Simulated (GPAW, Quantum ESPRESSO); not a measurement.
# B K ELNES/XANES of Be2B (Fm-3m) from DFT, part 3 of 4

Aim: the B K edge of Be2B (Fm-3m) by two routes, a Lanczos recursion (XSpectra) and a sum over empty bands (GPAW), to see which features are robust.

Quantum ESPRESSO 7.5 and GPAW 26.7.0; core-hole supercells, plane-wave PAW LDA.

So far. Step 8 (Spectrum with XCH, B atom 1 (Quantum ESPRESSO)): The total-energy difference is 189.07 eV. One term is added: -5.56 eV, since the hole is spin-paired here and a spin-polarised one costs that much less in the free atom (computed apart). The photon energy is then 183.51 eV. The functional leaves an error in such absolute values: in the free atom LDA prices this hole 2.2 eV below PBE (computed apart), and PBE is itself good to a few eV.

## Step 9: Another broadening

Level of this step: X-ray absorption near-edge structure, plane-wave PAW LDA, one-electron final states by a Lanczos continued fraction (Quantum ESPRESSO).

The final state's lifetime shortens with energy, so measured features broaden above the edge; the saved Lanczos coefficients are redrawn with a width that grows.

Contents of xspectra_plot.in:

```
&input_xspectra
   calculation='xanes_dipole', edge='K'
   prefix='x', outdir='tmp', xiabs=1, xe0=6.0897
   xonly_plot=.true., x_save_file='xanes.sav'
   xniter=3000, xcheck_conv=20, xerror=0.005
   xcoordcrys=.false., xepsilon(1)=1, xepsilon(2)=0, xepsilon(3)=0
/
&plot
   xnepoint=413, xemin=-10, xemax=45, terminator=.true., cut_occ_states=.true.
   gamma_mode='variable', gamma_energy(1)=4, gamma_energy(2)=25, gamma_value(1)=0.3, gamma_value(2)=2.5
/
&pseudos
   filecore='../B.wfc'
/
&cut_occ
   cut_desmooth=0.1, cut_stepl=0.05, cut_stepu=0.05, cut_ierror=1e-5
/
6 6 6 0 0 0
```

On the command line:

```bash
$ OMP_NUM_THREADS=1 xspectra.x -in xspectra_plot.in > xspectra_plot.out
```

Numbers of over 12 decimals in the logs are rounded to 6 here.

The program printed:

```text
     [... banner and references ...]
Reading input_file
     -------------------------------------------------------------------------

     calculation: xanes_dipole

     xonly_plot: TRUE
        => only the spectrum plot

     main plot parameters:
        cut_occ_states: TRUE
        gamma_mode:  variable
        -> first, constant up to point ( 4.00, 0.30) [eV]
        -> then, linear up to point (25.00, 2.50) [eV]
        -> finally, constant up to xemax
        xemin [eV]: -10.00
        xemax [eV]:  45.00
        xnepoint:  413
[...]
xemin [eV]: -10.00
        xemax [eV]:  45.00
        xnepoint:  413
        energy-dependent broadening parameter:
         -> first, constant up to point ( 4.00, 0.30) [eV]
         -> then, linear up to point (25.00, 2.50) [eV]
         -> finally, constant up to xemax
        Core level energy [eV]:  -188.0
         (from electron binding energy of neutral atoms in X-ray data booklet)

     Cross-section successfully written in xanes.dat

     -------------------------------------------------------------------------
                                END JOB XSpectra
     -------------------------------------------------------------------------
[key lines of the parts left out:]
Fermi level [eV]:   6.4321
```

Wall time 5.5 s (1 MPI rank of Arm Neoverse V2, shared host); peak memory 0.05 GiB.

With a Lorentzian half width 0.3 eV up to 4 eV, rising linearly to 2.5 eV at 25 eV, the maxima are 0.3 eV (0.75), 6.2 eV (1.15) and 10.0 eV (1.79).

## Step 10: The field without a hole (GPAW)

The second program starts from its own ground state, on the same cell and functional.

Contents of scf.py:

```python
import numpy as np
from ase import Atoms
from ase.parallel import parprint, paropen
from gpaw import GPAW, PW, FermiDirac, Mixer, MixerDif, setup_paths
from gpaw.test import gen
setup_paths.insert(0, '.')
gen('B', name='nch1s', xcname='LDA', corehole=(1, 0, 0), write_xml=True)
from gpaw.mpi import world
world.barrier()

atoms = Atoms('BBe2',
    cell=[[0, 2.335, 2.335],
     [2.335, 0, 2.335],
     [2.335, 2.335, 0]],
    scaled_positions=[[0, 0, 0],
     [0.75, 0.75, 0.75],
     [0.25, 0.25, 0.25]],
    pbc=True)
atoms.calc = calc = GPAW(legacy_gpaw=True, mode=PW(500), xc='LDA', setups={0: 'nch1s'},
    kpts={'size': (9, 9, 9), 'gamma': True}, occupations=FermiDirac(0.05),
    charge=0, mixer=Mixer(0.1, 5, 50), maxiter=150,
    convergence={'density': 0.0001}, txt='scf.txt')
energy = atoms.get_potential_energy() + calc.get_reference_energy()
ef = calc.get_fermi_level()
out = dict(energy=energy, fermi=ef, forces=atoms.get_forces().tolist())
parprint(f'all-electron energy {energy:.4f} eV, Fermi level {ef:.4f} eV')
ev = np.array([[calc.get_eigenvalues(k, s) for k in range(len(calc.get_ibz_k_points()))] for s in range(calc.get_number_of_spins())])
out['homo'], out['lumo'], out['counts'] = ev[ev < ef].max(), ev[ev > ef].min(), sorted(set((ev < ef).sum((0, 2)).tolist()))
out['filled'] = (ev[:, 0] < ef).sum(1).tolist()
import json
with paropen('out.json', 'w') as f:
    json.dump(out, f)
```

On the command line:

```bash
$ OMP_NUM_THREADS=1 mpirun -n 4 gpaw python scf.py
```

The program printed:

```text
Input parameters:
  convergence: {density: 0.0001}
  kpts: {gamma: True,
         size: (9, 9, 9)}
  maxiter: 150
  mixer: {backend: pulay,
          beta: 0.1,
          method: separate,
          nmaxold: 5,
          weight: 50}
  mode: {ecut: 500.0,
         name: pw}
  occupations: {fixmagmom: False,
                name: fermi-dirac,
                width: 0.05}
  setups: {0: nch1s}

Initialize ...

[...]
--------------------------------
2s(2) :    -0.344821     1.005361
*s    :     0.655179
2p(1) :    -0.136481     0.982498
*p    :     0.863519
*d    :     0.000000
--------------------------------

Diagonalizing with gridspacing h=0.050

state   all-electron     PAW
-------------------------------
2s:      -0.344821    -0.345234
2p:      -0.136481    -0.136840
*d:                    0.041809
*f:                    0.072211
-------------------------------
all-electron energy -1464.5674 eV, Fermi level 5.4838 eV
[key lines of the parts left out:]
Converged after 10 iterations.
Dipole moment: (-0.000000, -0.000000, -0.000000) |e|*Ang
Free energy:    -15.580784
Fermi level: 5.48381
```

The mesh shows no gap, so the system is treated as a metal and the core electron is put at the Fermi level (neutral cell).

## Step 11: Spectrum without a core hole, B atom 1 (GPAW)

Without a hole the spectrum is the empty density of states of the right symmetry on the absorber, weighted by matrix elements. It needs only the small cell and serves as the baseline. The data set with a hole of occupation 0 only carries the core orbital.

Contents of xas.py:

```python
import numpy as np
from ase import Atoms
from ase.parallel import parprint, paropen
from gpaw import GPAW, PW, FermiDirac, Mixer, MixerDif, setup_paths
from gpaw.test import gen
setup_paths.insert(0, '.')
gen('B', name='nch1s', xcname='LDA', corehole=(1, 0, 0), write_xml=True)
from gpaw.mpi import world
world.barrier()

atoms = Atoms('BBe2',
    cell=[[0, 2.335, 2.335],
     [2.335, 0, 2.335],
     [2.335, 2.335, 0]],
    scaled_positions=[[0, 0, 0],
     [0.75, 0.75, 0.75],
     [0.25, 0.25, 0.25]],
    pbc=True)
atoms.calc = calc = GPAW(legacy_gpaw=True, mode=PW(500), xc='LDA', setups={0: 'nch1s'},
    kpts={'size': (12, 12, 12), 'gamma': True}, occupations=FermiDirac(0.1),
    charge=0, mixer=Mixer(0.1, 5, 50), maxiter=150,
    convergence={'density': 0.0001}, txt='scf.txt')
energy = atoms.get_potential_energy() + calc.get_reference_energy()
ef = calc.get_fermi_level()
out = dict(energy=energy, fermi=ef, forces=atoms.get_forces().tolist())
parprint(f'all-electron energy {energy:.4f} eV, Fermi level {ef:.4f} eV')
ev = np.array([[calc.get_eigenvalues(k, s) for k in range(len(calc.get_ibz_k_points()))] for s in range(calc.get_number_of_spins())])
out['homo'], out['lumo'], out['counts'] = ev[ev < ef].max(), ev[ev > ef].min(), sorted(set((ev < ef).sum((0, 2)).tolist()))
out['filled'] = (ev[:, 0] < ef).sum(1).tolist()

from ase.units import Ha
from gpaw.xas import dipole_matrix_elements
nb = int(calc.get_number_of_electrons() / 2) + 19
top = nb
nscf = calc.fixed_density(kpts={'size': (11, 11, 11), 'gamma': True},
    convergence={'eigenstates': 1.0}, txt='nscf.txt')
nscf.diagonalize_full_hamiltonian(nbands=nb)
cell = atoms.cell.array
ops = [cell.T @ U.T @ np.linalg.inv(cell.T) for U in nscf.wfs.kd.symmetry.op_scc]
E = np.arange(-25, 34, 0.1)
fwhm = np.interp(E, [4, 25], [0.9, 3.5])
Y, X, zero, highest = 0, 0, 1e9, 1e9
for spin in range(nscf.get_number_of_spins()):
    wfs = nscf.wfs
    A = dipole_matrix_elements(wfs.setups[0])
    eps = np.zeros((wfs.kd.nibzkpts, nb))
    d = np.zeros((3, A.shape[1], wfs.kd.nibzkpts, nb), complex)
    for kpt in wfs.kpt_u:
        if kpt.s == spin and 0 in kpt.P_ani:
            eps[kpt.k] = kpt.eps_n * Ha
            d[:, :, kpt.k] = (kpt.weight * wfs.nspins / 2) ** 0.5 * np.inner(A, kpt.P_ani[0])
    world.sum(eps)
    world.sum(d)
    T = np.einsum('amkn,bmkn->abkn', d, d.conj()).real
    T = sum(np.einsum('ai,ijkn,bj->abkn', R, T, R) for R in ops) / len(ops)
    empty = eps > ef
    zero, highest = min(zero, eps[empty].min()), min(highest, eps[:, top - 1].min())
    lines = [(eps, T, empty)] if spin == 0 else lines + [(eps, T, empty)]
for eps, T, empty in lines:
    f = np.einsum('aakn->akn', T).reshape(3, -1)
    x = eps.ravel() - zero
    w = np.interp(x, E, fwhm) / 2.35482
    g = np.exp(-0.5 * ((E[:, None] - x) / w) ** 2) / (w * (2 * np.pi) ** 0.5)
    Y = Y + (f * empty.ravel()) @ g.T
    X = X + (f * ~empty.ravel()) @ g.T
out.update(E=E.round(2).tolist(), xas=Y.tolist(), xes=X.tolist(), zero=zero, valid=highest - zero, nk=len(eps), nb=nb)
for i in range(0, len(E), 10):
    parprint(f'{E[i]:7.2f}', *(f'{v:10.3e}' for v in Y[:, i]))
import json
with paropen('out.json', 'w') as f:
    json.dump(out, f)
```

On the command line:

```bash
$ OMP_NUM_THREADS=1 mpirun -n 4 gpaw python xas.py
```

The program printed:

```text
Input parameters:
  convergence: {density: 0.0001}
  kpts: {gamma: True,
         size: (12, 12, 12)}
  maxiter: 150
  mixer: {backend: pulay,
          beta: 0.1,
          method: separate,
          nmaxold: 5,
          weight: 50}
  mode: {ecut: 500.0,
         name: pw}
  occupations: {fixmagmom: False,
                name: fermi-dirac,
                width: 0.1}
  setups: {0: nch1s}

Initialize ...

[...]
*p    :     0.863519
*d    :     0.000000
--------------------------------

Diagonalizing with gridspacing h=0.050

state   all-electron     PAW
-------------------------------
2s:      -0.344821    -0.345234
2p:      -0.136481    -0.136840
*d:                    0.041809
*f:                    0.072211
-------------------------------
all-electron energy -1464.5770 eV, Fermi level 5.5110 eV
[...]
32.00  3.005e-04  3.005e-04  3.005e-04
  33.00  3.629e-04  3.629e-04  3.629e-04
[key lines of the parts left out:]
Converged after 10 iterations.
Dipole moment: (-0.000000, -0.000000, -0.000000) |e|*Ang
Free energy:    -15.598982
Fermi level: 5.51096
```

The B K spectrum, B atom 1, no core hole (energy from the lowest empty level; intensity scaled to a mean of 1 over the first 20 eV):

```csv
E (eV),intensity
-2.0,0.00
-1.0,0.01
0.0,0.83
1.0,0.93
2.0,0.44
3.0,0.04
4.0,0.05
5.0,0.34
6.0,0.64
7.0,0.67
8.0,0.62
9.0,0.88
10.0,1.08
11.0,1.27
12.0,1.42
13.0,1.73
14.0,2.15
15.0,2.22
16.0,1.77
17.0,1.18
18.0,0.87
19.0,0.77
20.0,0.71
21.0,0.53
22.0,0.42
23.0,0.50
24.0,0.64
25.0,0.73
26.0,0.72
27.0,0.62
28.0,0.49
29.0,0.39
30.0,0.36
31.0,0.41
```

Main maxima below 24 eV (height): 0.5 eV (1.14), 6.6 eV (0.74) and 14.6 eV (2.25). 

The same matrix elements for filled bands give the B K emission of B atom 1 (ground-state approximation; energy from the lowest empty level, largest value 1):

```csv
E (eV),emission
-24.00,0.00
-23.25,0.00
-22.50,0.00
-21.75,0.00
-21.00,0.00
-20.25,0.00
-19.50,0.00
-18.75,0.00
-18.00,0.00
-17.25,0.00
-16.50,0.00
-15.75,0.00
-15.00,0.00
-14.25,0.00
-13.50,0.00
-12.75,0.00
-12.00,0.00
-11.25,0.00
-10.50,0.00
-9.75,0.02
-9.00,0.03
-8.25,0.04
-7.50,0.04
-6.75,0.03
-6.00,0.10
-5.25,0.26
-4.50,0.45
-3.75,0.53
-3.00,0.70
-2.25,0.97
-1.50,0.99
-0.75,0.91
0.00,0.41
0.75,0.02
1.50,0.00
2.25,0.00
3.00,0.00
```

Emission maxima: -1.2 eV (1.00).

## Step 12: Supercell without a hole, the energy reference (GPAW)

Total energies of two programs can't be mixed, so the cell and mesh of GPAW's hole run get a reference energy of their own.

Edit scf.py of step 10 so:

```diff
@@ -10,12 +10,27 @@
 
-atoms = Atoms('BBe2',
-    cell=[[0, 2.335, 2.335],
-     [2.335, 0, 2.335],
-     [2.335, 2.335, 0]],
+atoms = Atoms('B6Be12',
+    cell=[[2.335, 4.67, 2.335],
+     [4.67, -2.335, -2.335],
+     [-2.335, 4.67, -2.335]],
     scaled_positions=[[0, 0, 0],
-     [0.75, 0.75, 0.75],
-     [0.25, 0.25, 0.25]],
+     [0.5, 0.33333333, 0.16666667],
+     [0, 0.66666667, 0.33333333],
+     [0, 0.33333333, 0.66666667],
+     [0.5, 0.66666667, 0.83333333],
+     [0.5, 0, 0.5],
+     [0.125, 0, 0.625],
+     [0.625, 0.33333333, 0.79166667],
+     [0.125, 0.66666667, 0.95833333],
+     [0.125, 0.33333333, 0.29166667],
+     [0.625, 0.66666667, 0.45833333],
+     [0.625, 0, 0.125],
+     [0.375, 0, 0.875],
+     [0.875, 0.33333333, 0.04166667],
+     [0.375, 0.66666667, 0.20833333],
+     [0.375, 0.33333333, 0.54166667],
+     [0.875, 0.66666667, 0.70833333],
+     [0.875, 0, 0.375]],
     pbc=True)
 atoms.calc = calc = GPAW(legacy_gpaw=True, mode=PW(500), xc='LDA', setups={0: 'nch1s'},
-    kpts={'size': (9, 9, 9), 'gamma': True}, occupations=FermiDirac(0.05),
+    kpts={'size': (5, 5, 5), 'gamma': True}, occupations=FermiDirac(0.1),
     charge=0, mixer=Mixer(0.1, 5, 50), maxiter=150,
```

On the command line:

```bash
$ OMP_NUM_THREADS=1 mpirun -n 4 gpaw python scf.py
```

The program printed:

```text
Input parameters:
  convergence: {density: 0.0001}
  kpts: {gamma: True,
         size: (5, 5, 5)}
  maxiter: 150
  mixer: {backend: pulay,
          beta: 0.1,
          method: separate,
          nmaxold: 5,
          weight: 50}
  mode: {ecut: 500.0,
         name: pw}
  occupations: {fixmagmom: False,
                name: fermi-dirac,
                width: 0.1}
  setups: {0: nch1s}

Initialize ...

[...]
--------------------------------
2s(2) :    -0.344821     1.005361
*s    :     0.655179
2p(1) :    -0.136481     0.982498
*p    :     0.863519
*d    :     0.000000
--------------------------------

Diagonalizing with gridspacing h=0.050

state   all-electron     PAW
-------------------------------
2s:      -0.344821    -0.345234
2p:      -0.136481    -0.136840
*d:                    0.041809
*f:                    0.072211
-------------------------------
all-electron energy -8787.4613 eV, Fermi level 5.4815 eV
[key lines of the parts left out:]
Converged after 13 iterations.
Dipole moment: (-0.000000, 0.000000, 0.000000) |e|*Ang
Free energy:    -93.590782
Fermi level: 5.48149
```

Reference energy: -8787.461 eV with the cores included.

(Continued in part 4 of 4.)

[Banner, clock and machine lines of the logs are left out without a mark of their own.]

[Logs are printed without paths, hosts, clocks, repeated set-up lines and the standing remarks that a program may print on its own settings, such as how far it seeks lower states.]

[Hosts, paths, dates, database ids (printed as entryN), source tags and the programs' standing remarks are cut or masked in the printed files.]

[Lists of maxima count a maximum above −3 eV only where it reaches 4 % of the highest in the window and stands out from its surroundings by 2 % of it (1.5 % where it reaches 55 %); shoulders and weaker maxima are passed over, and of the rest the first, up to two pre-edge ones and the few strongest are named.]
